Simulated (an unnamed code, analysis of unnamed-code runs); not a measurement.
## Migration in B (R-3m): H_i hop between interstitial places, charge 0

How high is the barrier when H changes place in B (R-3m)? The case: H_i hop between interstitial places, charge 0, in a cell of 96 host atoms with 1 H put in.

Program: the unnamed code. Level of theory: plane-wave PAW DFT, PBEsol; nudged elastic band between two relaxed defect structures; PAW set soft_1. Results are calculated unless marked as measured.

This is a report of a sequence of runs, with most program output left out.

### Step 1. The structure

The cell holds 97 atoms: 96 B and 1 H. Cell: a = 10.057 Å, b = 10.057 Å, c = 10.057 Å, α = 58.0°, β = 58.0°, γ = 58.0°. It derives from B (space group R-3m). Nearest the centre at fractional (0.208, 0.279, 0.279): H97 at 0.70 Å, B10 at 1.81 Å, B12 at 2.16 Å, B11 at 2.16 Å, B7 at 2.16 Å, B8 at 2.16 Å, B26 at 2.18 Å, B13 at 2.18 Å.

The cell's shortest repeat is 9.8 Å.

### Step 2. Relaxation of the start point, charge 0

A barrier is counted from a minimum, so both ends are relaxed first. Small random displacements break the symmetry of the ideal sites, so that the defect can distort if it gains by it. The cell holds an odd number of electrons, so the run is spin-polarised with the moment held at 1 μB.

q0_M1.start/input.yaml

```yaml
crystal:
  lattice:
    - [4.87628785, 2.8153261, 8.33286617]
    - [-4.87628785, 2.8153261, 8.33286617]
    - [0.0, -5.63065221, 8.33286617]
  atoms:
    - { symbol: B, position: [0.00530857, 0.32691151, 0.00530857] }
    - { symbol: B, position: [0.00530857, 0.00530857, 0.32691151] }
[... 1 atom line left out ...]
    - { symbol: B, position: [0.17308849, 0.49469143, 0.49469143] }
    - { symbol: B, position: [0.49469143, 0.17308849, 0.49469143] }
    - { symbol: B, position: [0.49469143, 0.49469143, 0.17308849] }
    - { symbol: B, position: [0.11079417, 0.31490406, 0.11079417] }
    - { symbol: B, position: [0.11079417, 0.11079417, 0.31490406] }
    - { symbol: B, position: [0.31490406, 0.11079417, 0.11079417] }
    - { symbol: B, position: [0.18509594, 0.38920583, 0.38920583] }
    - { symbol: B, position: [0.38920583, 0.18509594, 0.38920583] }
    - { symbol: B, position: [0.38920583, 0.38920583, 0.18509594] }
    - { symbol: B, position: [0.00530857, 0.32691151, 0.50530857] }
[... 1 atom line left out ...]
    - { symbol: B, position: [0.32691151, 0.00530857, 0.50530857] }
    - { symbol: B, position: [0.17308849, 0.49469143, 0.99469143] }
    - { symbol: B, position: [0.49469143, 0.17308849, 0.99469143] }
[... 1 atom line left out ...]
    - { symbol: B, position: [0.11079417, 0.31490406, 0.61079417] }
[... 1 atom line left out ...]
    - { symbol: B, position: [0.31490406, 0.11079417, 0.61079417] }
    - { symbol: B, position: [0.18509594, 0.38920583, 0.88920583] }
    - { symbol: B, position: [0.38920583, 0.18509594, 0.88920583] }
[... 2 atom lines left out ...]
    - { symbol: B, position: [0.00530857, 0.50530857, 0.32691151] }
    - { symbol: B, position: [0.32691151, 0.50530857, 0.00530857] }
    - { symbol: B, position: [0.17308849, 0.99469143, 0.49469143] }
[... 1 atom line left out ...]
    - { symbol: B, position: [0.49469143, 0.99469143, 0.17308849] }
[... 1 atom line left out ...]
    - { symbol: B, position: [0.11079417, 0.61079417, 0.31490406] }
    - { symbol: B, position: [0.31490406, 0.61079417, 0.11079417] }
    - { symbol: B, position: [0.18509594, 0.88920583, 0.38920583] }
[... 1 atom line left out ...]
    - { symbol: B, position: [0.38920583, 0.88920583, 0.18509594] }
[... 12 atom lines left out ...]
    - { symbol: B, position: [0.50530857, 0.32691151, 0.00530857] }
    - { symbol: B, position: [0.50530857, 0.00530857, 0.32691151] }
[... 2 atom lines left out ...]
    - { symbol: B, position: [0.99469143, 0.17308849, 0.49469143] }
    - { symbol: B, position: [0.99469143, 0.49469143, 0.17308849] }
    - { symbol: B, position: [0.61079417, 0.31490406, 0.11079417] }
    - { symbol: B, position: [0.61079417, 0.11079417, 0.31490406] }
[... 2 atom lines left out ...]
    - { symbol: B, position: [0.88920583, 0.18509594, 0.38920583] }
    - { symbol: B, position: [0.88920583, 0.38920583, 0.18509594] }
[... 8 atom lines left out ...]
    - { symbol: B, position: [0.81490406, 0.11079417, 0.61079417] }
[... 2 atom lines left out ...]
    - { symbol: B, position: [0.88920583, 0.38920583, 0.68509594] }
[... 8 atom lines left out ...]
    - { symbol: B, position: [0.81490406, 0.61079417, 0.11079417] }
[... 1 atom line left out ...]
    - { symbol: B, position: [0.88920583, 0.68509594, 0.38920583] }
[... 1 atom line left out ...]
    - { symbol: B, position: [0.50530857, 0.82691151, 0.50530857] }
    - { symbol: B, position: [0.50530857, 0.50530857, 0.82691151] }
    - { symbol: B, position: [0.82691151, 0.50530857, 0.50530857] }
[... 1 atom line left out ...]
    - { symbol: B, position: [0.99469143, 0.67308849, 0.99469143] }
    - { symbol: B, position: [0.99469143, 0.99469143, 0.67308849] }
[... 6 atom lines left out ...]
    - { symbol: H, position: [0.207548, 0.207548, 0.350706] }
basis:
  ecutwfc: 420
  xc_grid: 2
hamiltonian:
  xc: pbesol
  pseudopotentials: { kind: paw, paw: { folder: soft_1 }, xc_functional: pbe }
kpoints:
  mp_grid: { grid: [1, 1, 1], shift: [0.25, 0.25, 0.25] }
magnetization:
  spin_polarized: true
  initial_magnetization: 1
  spin_locking: { lock_magnetization: hard }
scf:
  occupations: { method: fixed }
  max_iter: 120
output:
  forces: true
relax:
  f_tol: 0.02
  max_steps: 70
  random_displacement: { amplitude: 0.03, seed: 839 }
```

Launch:

```
$ dft run input.yaml --threads 4 --pin off --max-ram 8478MiB --backend cpu --events-out ev --progress --plain --runs-dir out
```

Elapsed: 3.1 min, on 4 threads of Arm Neoverse V2, shared host; peak memory 1.9 GiB; 12 min of CPU time.

Relaxation path:

| step | energy less that of the first step (eV) | largest force component (eV/Å) |
| --- | --- | --- |
| 1 | 0.0000 | 1.0391 |
| 2 | -0.6267 | 0.5548 |
| 3 | -0.9085 | 0.1045 |
| 4 | -0.9193 | 0.1261 |
| 5 | -0.9340 | 0.1895 |
| 6 | -1.0008 | 0.4373 |
| 7 | -1.1025 | 0.2833 |
| 8 | -1.1077 | 0.9628 |
| 9 | -1.1680 | 0.1419 |
| 10 | -1.1352 | 0.5755 |
| 11 | -1.1775 | 0.1216 |
| 12 | -1.1802 | 0.1410 |
| 13 | -1.1755 | 0.2064 |
| 14 | -1.1821 | 0.0330 |
| 15 | -1.1823 | 0.0240 |
| 16 | -1.1825 | 0.0082 |

Relaxation steps 10, 13 were tried and not accepted.

The atoms that moved most (Å, from the sites as typed, ahead of the random displacement, the mean shift of all atoms taken out):

```csv
atom,dx,dy,dz,length
H97,0.002,0.202,-0.663,0.693
B8,0.001,-0.070,0.119,0.138
B28,0.038,-0.102,0.037,0.115
B53,-0.038,-0.101,0.037,0.114
B7,0.021,0.086,-0.038,0.096
B9,-0.021,0.085,-0.038,0.096
B22,-0.036,0.061,-0.015,0.072
B23,0.036,0.060,-0.014,0.072
```

Neighbours of H97 at the end:

```csv
atom,distance (Å)
B8,1.285
B28,2.031
B53,2.032
B9,2.048
B7,2.052
B15,2.437
B13,2.440
B11,2.517
B10,2.520
```

Among the atoms that came to bonding distance: B8–H97 1.29 Å (from 1.94).

Numbers from this step:

```yaml
free_energy: -14668.8366 eV
total_moment: 1 μB
integral_of_the_absolute_spin_density: 1.090 μB
spin_contamination: 0.002130
r_m_s_move_of_the_farther_half_of_the_atoms: 0.02028 Å
largest_move_from_the_ideal_geometry_of_this_structure_a_common_shift_of_the_far_atoms_taken_out: 0.6992 Å
```

The relaxation gained 1.183 eV and ended with a largest force component of 0.0082 eV/Å.

### Step 3. Relaxation of the end point, charge 0

The end point is relaxed in the same cell and settings, so that the two energies compare. Atoms more than 3.2 Å from the middle of the hop start where the first relaxation left them, the nearer ones on or close to their ideal places, with small random displacements.

q0_M1.end/input.yaml

```yaml
crystal:
  lattice:
    - [4.87628785, 2.8153261, 8.33286617]
    - [-4.87628785, 2.8153261, 8.33286617]
    - [0.0, -5.63065221, 8.33286617]
  atoms:
    - { symbol: B, position: [0.00702575, 0.32780242, 0.00089246] }
    - { symbol: B, position: [0.00719095, 0.007095, 0.32692162] }
[... 4 atom lines left out ...]
    - { symbol: B, position: [0.11079417, 0.31490406, 0.11079417] }
    - { symbol: B, position: [0.11079417, 0.11079417, 0.31490406] }
    - { symbol: B, position: [0.31490406, 0.11079417, 0.11079417] }
    - { symbol: B, position: [0.18509594, 0.38920583, 0.38920583] }
    - { symbol: B, position: [0.38920583, 0.18509594, 0.38920583] }
    - { symbol: B, position: [0.38920583, 0.38920583, 0.18509594] }
    - { symbol: B, position: [0.00530857, 0.32691151, 0.50530857] }
[... 2 atom lines left out ...]
    - { symbol: B, position: [0.17308849, 0.49469143, 0.99469143] }
[... 9 atom lines left out ...]
    - { symbol: B, position: [0.00530857, 0.50530857, 0.32691151] }
[... 26 atom lines left out ...]
    - { symbol: B, position: [0.99469143, 0.17308849, 0.49469143] }
    - { symbol: B, position: [0.99469143, 0.49469143, 0.17308849] }
[... 42 atom lines left out ...]
    - { symbol: H, position: [0.2075, 0.3507, 0.2075] }
basis:
  ecutwfc: 420
  xc_grid: 2
hamiltonian:
  xc: pbesol
  pseudopotentials: { kind: paw, paw: { folder: soft_1 }, xc_functional: pbe }
kpoints:
  mp_grid: { grid: [1, 1, 1], shift: [0.25, 0.25, 0.25] }
magnetization:
  spin_polarized: true
  initial_magnetization: 1
  spin_locking: { lock_magnetization: hard }
scf:
  occupations: { method: fixed }
  max_iter: 120
output:
  forces: true
relax:
  f_tol: 0.02
  max_steps: 70
  random_displacement: { amplitude: 0.01, seed: 839 }
```

Elapsed: 4.1 min, on 4 threads; peak memory 1.9 GiB.

Step by step:

| step | energy less that of the first step (eV) | largest force component (eV/Å) |
| --- | --- | --- |
| 1 | 0.0000 | 1.2112 |
| 2 | -0.2434 | 0.5931 |
| 3 | -0.3130 | 0.1792 |
| 4 | -0.3749 | 0.0679 |
| 5 | -0.3816 | 0.0401 |
| 6 | -0.3849 | 0.0342 |
| 7 | -0.3854 | 0.0167 |
| 8 | -0.3854 | 0.0167 |
| 9 | -0.3864 | 0.0471 |
| 10 | -0.3901 | 0.1176 |
| 11 | -0.4140 | 0.3525 |
| 12 | -0.5123 | 0.5995 |
| 13 | -0.2234 | 1.1233 |
| 14 | -0.5997 | 0.1958 |
| 15 | -0.6237 | 0.5320 |
| 16 | -0.3184 | 0.4907 |
| 17 | -0.6418 | 0.1623 |
| 18 | -0.6215 | 0.4038 |
| 19 | -0.6456 | 0.0458 |
| 20 | -0.6455 | 0.0401 |
| 21 | -0.6463 | 0.0063 |

Relaxation steps 13, 16, 18, 20 were tried and not accepted.

The atoms that moved most (Å, from the sites as typed, ahead of the random displacement):

```csv
atom,dx,dy,dz,length
H97,0.174,-0.697,0.402,0.823
B10,-0.059,-0.025,-0.116,0.133
B26,-0.106,-0.008,-0.034,0.112
B13,-0.068,-0.074,-0.034,0.107
B11,0.063,0.070,0.040,0.102
B12,0.084,0.034,0.041,0.099
B56,0.088,0.013,0.025,0.092
B22,0.040,-0.072,0.025,0.086
```

Neighbours of H97 at the end:

| atom | distance (Å) |
| --- | --- |
| B10 | 1.285 |
| B13 | 2.030 |
| B26 | 2.030 |
| B11 | 2.051 |
| B12 | 2.052 |
| B54 | 2.437 |
| B53 | 2.437 |
| B7 | 2.517 |
| B8 | 2.517 |

Among the atoms that came to bonding distance: B10–H97 1.29 Å (from 1.94).

Read from the output:

- free energy: -14668.8367 eV
- total moment: 1 μB
- integral of the absolute spin density: 1.090 μB
- spin contamination: 0.002128
- r.m.s. move of the farther half of the atoms: 0.01926 Å
- largest move from the ideal geometry of this structure, a common shift of the far atoms taken out: 0.8319 Å

The relaxation gained 0.646 eV and ended with a largest force component of 0.0063 eV/Å. The end lies within 1 meV of the start.

### Step 4. Nudged elastic band, charge 0

5 movable images are laid between the ends on a pair-potential path, which keeps atoms from colliding in the first guess. Each image feels the true force across the path and a spring force along it. The highest image is set to climb to the top of the path.

This step: plane-wave PAW DFT, PBEsol; nudged elastic band between two relaxed defect structures; PAW set soft_1.

q0_M1.neb/input.yaml

```yaml
crystal:
  lattice:
    - [4.87628785, 2.8153261, 8.33286617]
    - [-4.87628785, 2.8153261, 8.33286617]
    - [0.0, -5.63065221, 8.33286617]
  atoms:
    - { symbol: B, position: [0.0068852, 0.32805267, 0.00157269] }
    - { symbol: B, position: [0.0070504, 0.00734525, 0.32760186] }
    - { symbol: B, position: [0.32771746, 0.00723279, 0.00159401] }
    - { symbol: B, position: [0.17331217, 0.49418988, 0.49556455] }
    - { symbol: B, position: [0.49382964, 0.17366708, 0.49556613] }
    - { symbol: B, position: [0.49368379, 0.49406447, 0.17410963] }
    - { symbol: B, position: [0.11620077, 0.31641405, 0.09932948] }
    - { symbol: B, position: [0.11117886, 0.111415, 0.32819415] }
    - { symbol: B, position: [0.31599832, 0.11655151, 0.09943498] }
    - { symbol: B, position: [0.18444608, 0.38739664, 0.39243472] }
    - { symbol: B, position: [0.38703934, 0.18477671, 0.39244543] }
    - { symbol: B, position: [0.38934165, 0.38972702, 0.18403883] }
    - { symbol: B, position: [0.00318845, 0.32639389, 0.51124721] }
    - { symbol: B, position: [0.00442302, 0.0047879, 0.82977447] }
    - { symbol: B, position: [0.32605469, 0.00348849, 0.51127578] }
    - { symbol: B, position: [0.17386081, 0.4963316, 0.99101717] }
    - { symbol: B, position: [0.49595628, 0.17418287, 0.99106861] }
    - { symbol: B, position: [0.4945019, 0.49481643, 0.67346994] }
    - { symbol: B, position: [0.10846814, 0.31655561, 0.61367546] }
    - { symbol: B, position: [0.1101093, 0.11047267, 0.81555527] }
    - { symbol: B, position: [0.31619492, 0.10881009, 0.61369051] }
    - { symbol: B, position: [0.18416265, 0.3959487, 0.88165262] }
    - { symbol: B, position: [0.39557224, 0.18450037, 0.88171928] }
    - { symbol: B, position: [0.38932115, 0.38962808, 0.68484923] }
    - { symbol: B, position: [0.00495815, 0.82591332, 0.0086423] }
    - { symbol: B, position: [0.00718492, 0.50282993, 0.32745748] }
    - { symbol: B, position: [0.32650223, 0.50635142, 0.00470389] }
    - { symbol: B, position: [0.17220632, 0.9862745, 0.50845481] }
    - { symbol: B, position: [0.49488718, 0.67389861, 0.49400239] }
    - { symbol: B, position: [0.49079314, 0.99782793, 0.17308408] }
    - { symbol: B, position: [0.11048786, 0.81592568, 0.11190302] }
    - { symbol: B, position: [0.11198297, 0.60859208, 0.31577443] }
    - { symbol: B, position: [0.31486059, 0.61058613, 0.11080051] }
    - { symbol: B, position: [0.18595854, 0.89052677, 0.39288948] }
    - { symbol: B, position: [0.38988726, 0.68507317, 0.38955824] }
    - { symbol: B, position: [0.385161, 0.89451741, 0.18428453] }
    - { symbol: B, position: [0.00661644, 0.82743807, 0.50565786] }
    - { symbol: B, position: [0.00176673, 0.50994461, 0.82603274] }
    - { symbol: B, position: [0.32681978, 0.5061217, 0.50553105] }
    - { symbol: B, position: [0.173661, 0.99499874, 0.99360404] }
    - { symbol: B, position: [0.49362812, 0.6734436, 0.99551121] }
    - { symbol: B, position: [0.49714956, 0.99259143, 0.67341462] }
    - { symbol: B, position: [0.10963639, 0.81209064, 0.61562493] }
    - { symbol: B, position: [0.10705735, 0.61474927, 0.81482048] }
    - { symbol: B, position: [0.31598036, 0.60998967, 0.61095722] }
    - { symbol: B, position: [0.18382846, 0.88933067, 0.89095529] }
    - { symbol: B, position: [0.38929358, 0.68516947, 0.88980864] }
    - { symbol: B, position: [0.39218572, 0.88745212, 0.68616887] }
    - { symbol: B, position: [0.50598196, 0.32686558, 0.00472825] }
    - { symbol: B, position: [0.50248293, 0.00751084, 0.32747654] }
    - { symbol: B, position: [0.82553723, 0.00531843, 0.00865472] }
    - { symbol: B, position: [0.67355036, 0.49524384, 0.49398282] }
    - { symbol: B, position: [0.98597621, 0.17253957, 0.50841773] }
    - { symbol: B, position: [0.99752246, 0.49110991, 0.17307716] }
    - { symbol: B, position: [0.61020326, 0.31522482, 0.1108253] }
    - { symbol: B, position: [0.60824261, 0.11232599, 0.3157725] }
    - { symbol: B, position: [0.81557903, 0.11082292, 0.1119216] }
    - { symbol: B, position: [0.68469434, 0.39028692, 0.38953192] }
    - { symbol: B, position: [0.89027878, 0.18628851, 0.39280017] }
    - { symbol: B, position: [0.89417785, 0.38547779, 0.18429677] }
    - { symbol: B, position: [0.50577745, 0.32717414, 0.50551618] }
    - { symbol: B, position: [0.50958779, 0.00213197, 0.82604958] }
    - { symbol: B, position: [0.82708642, 0.00699805, 0.50562946] }
    - { symbol: B, position: [0.67307096, 0.49398498, 0.9955217] }
    - { symbol: B, position: [0.99465044, 0.17400369, 0.99361413] }
    - { symbol: B, position: [0.9922377, 0.49750305, 0.67338822] }
    - { symbol: B, position: [0.60967235, 0.31631549, 0.61092945] }
    - { symbol: B, position: [0.61436666, 0.10741973, 0.81486174] }
    - { symbol: B, position: [0.81174321, 0.1100382, 0.61555653] }
    - { symbol: B, position: [0.68480635, 0.38964171, 0.88983144] }
    - { symbol: B, position: [0.88896224, 0.18419092, 0.89096686] }
    - { symbol: B, position: [0.88711691, 0.39253398, 0.68614555] }
    - { symbol: B, position: [0.50401585, 0.82645097, 0.00776915] }
    - { symbol: B, position: [0.5058558, 0.50624237, 0.32619835] }
    - { symbol: B, position: [0.82609867, 0.50435954, 0.00776671] }
    - { symbol: B, position: [0.67454724, 0.99566823, 0.49261502] }
    - { symbol: B, position: [0.99531465, 0.67488976, 0.49261368] }
    - { symbol: B, position: [0.99539608, 0.99571594, 0.17429565] }
    - { symbol: B, position: [0.60710753, 0.81662405, 0.11351011] }
    - { symbol: B, position: [0.61119549, 0.61158137, 0.31424971] }
    - { symbol: B, position: [0.81629393, 0.60741737, 0.11352518] }
    - { symbol: B, position: [0.68382319, 0.89142181, 0.38809781] }
    - { symbol: B, position: [0.8910825, 0.68416894, 0.38808777] }
    - { symbol: B, position: [0.88952154, 0.88986178, 0.18691321] }
    - { symbol: B, position: [0.50665358, 0.82644819, 0.50556948] }
    - { symbol: B, position: [0.50608615, 0.50642419, 0.82626405] }
    - { symbol: B, position: [0.82612666, 0.50699381, 0.50554553] }
    - { symbol: B, position: [0.67304149, 0.99321222, 0.99689144] }
    - { symbol: B, position: [0.99285945, 0.67337834, 0.99688749] }
    - { symbol: B, position: [0.99023702, 0.99060844, 0.68105764] }
    - { symbol: B, position: [0.61310687, 0.81525783, 0.6089631] }
    - { symbol: B, position: [0.61028373, 0.61063041, 0.81658536] }
    - { symbol: B, position: [0.81491143, 0.61344671, 0.60895083] }
    - { symbol: B, position: [0.6850662, 0.8861299, 0.89274509] }
    - { symbol: B, position: [0.88576671, 0.68539433, 0.89277031] }
    - { symbol: B, position: [0.88779358, 0.88820103, 0.68636974] }
    - { symbol: H, position: [0.19293141, 0.1927631, 0.30056762] }
basis:
  ecutwfc: 420
  xc_grid: 2
hamiltonian:
  xc: pbesol
  pseudopotentials: { kind: paw, paw: { folder: soft_1 }, xc_functional: pbe }
kpoints:
  mp_grid: { grid: [1, 1, 1], shift: [0.25, 0.25, 0.25] }
magnetization:
  spin_polarized: true
  initial_magnetization: 1
  spin_locking: { lock_magnetization: hard }
scf:
  occupations: { method: fixed }
  max_iter: 120
output:
  forces: true
neb:
  images: 5
  f_tol: 0.04
  climbing: true
  initial_path: idpp
  max_iterations: 45
  order_check: false
  final_atoms:
    - { symbol: B, position: [0.00475114, 0.32682399, 0.00685765] }
    - { symbol: B, position: [0.00474468, 0.00629747, 0.32737116] }
[... 4 atom lines left out ...]
    - { symbol: B, position: [0.10786244, 0.31570072, 0.11366634] }
    - { symbol: B, position: [0.10786967, 0.11309796, 0.316237] }
    - { symbol: B, position: [0.31629102, 0.1107715, 0.11130468] }
    - { symbol: B, position: [0.17228699, 0.38896682, 0.38943414] }
    - { symbol: B, position: [0.40084094, 0.1841445, 0.38450503] }
    - { symbol: B, position: [0.40088159, 0.38400972, 0.18465994] }
    - { symbol: B, position: [-0.00804115, 0.32792901, 0.51467902] }
[... 2 atom lines left out ...]
    - { symbol: B, position: [0.17283792, 0.49297775, 0.99820944] }
[... 9 atom lines left out ...]
    - { symbol: B, position: [-0.00803412, 0.51417189, 0.32843413] }
[... 26 atom lines left out ...]
    - { symbol: B, position: [0.98907855, 0.17406724, 0.49751193] }
    - { symbol: B, position: [0.98907173, 0.49698496, 0.1746457] }
[... 42 atom lines left out ...]
    - { symbol: H, position: [0.19952828, 0.30750352, 0.30804935] }
```

The job ended after 11 min (4 threads; peak memory 4.8 GiB; 33 min of CPU time).

The path, image by image:

| image | path (Å) | energy (eV) | H97: x, y, z (Å) |
| --- | --- | --- | --- |
| 0 | 0.000 | 0.0000 | 0.001, -0.607, 5.719 |
| 1 | 0.255 | 0.0293 | -0.162, -0.633, 5.831 |
| 2 | 0.509 | 0.1823 | -0.230, -0.554, 6.035 |
| 3 | 0.764 | 0.2559 | -0.276, -0.478, 6.256 |
| 4 | 1.017 | 0.1829 | -0.365, -0.477, 6.476 |
| 5 | 1.271 | 0.0301 | -0.464, -0.461, 6.680 |
| 6 | 1.524 | 0.0000 | -0.527, -0.307, 6.792 |

This step gave:

| Quantity | Value |
| --- | --- |
| free energy | -14668.5808 eV |
| total moment | 1 μB |
| integral of the absolute spin density | 1.097 μB |
| spin contamination | 0.004742 |
| barrier forward | 0.2559 eV |
| barrier backward | 0.2559 eV |
| end less start | -1.97e-5 eV |
| hop length | 1.233 Å |

Track of the atom that was set to move:

```
image   x (Å)   y (Å)  z (Å)  nearest neighbour  distance (Å)
    0   0.001  -0.607  5.719                  B         1.285
    1  -0.162  -0.633  5.831                  B         1.348
    2   -0.23  -0.554  6.035                  B         1.591
    3  -0.276  -0.478  6.256                  B         1.889
    4  -0.365  -0.477  6.476                  B         1.591
    5  -0.464  -0.461   6.68                  B          1.35
    6  -0.527  -0.307  6.792                  B         1.285
```

The band met its tolerance of 0.04 eV/Å after 5 iterations, with image 3 on top (the start counts as 0). H97, which moves farthest between the ends, has 1 B at 1.29 Å nearest at the start and 4 B at 1.89 to 2.09 Å at the top.

(Part 1 of 2 ends here.)

[Logs are printed without paths, hosts, clocks, repeated set-up lines and the standing remarks that a program may print on its own settings, such as how far it seeks lower states.]

[Hosts, paths, dates, database ids (printed as entryN), source tags and the programs' standing remarks are cut or masked in the printed files.]
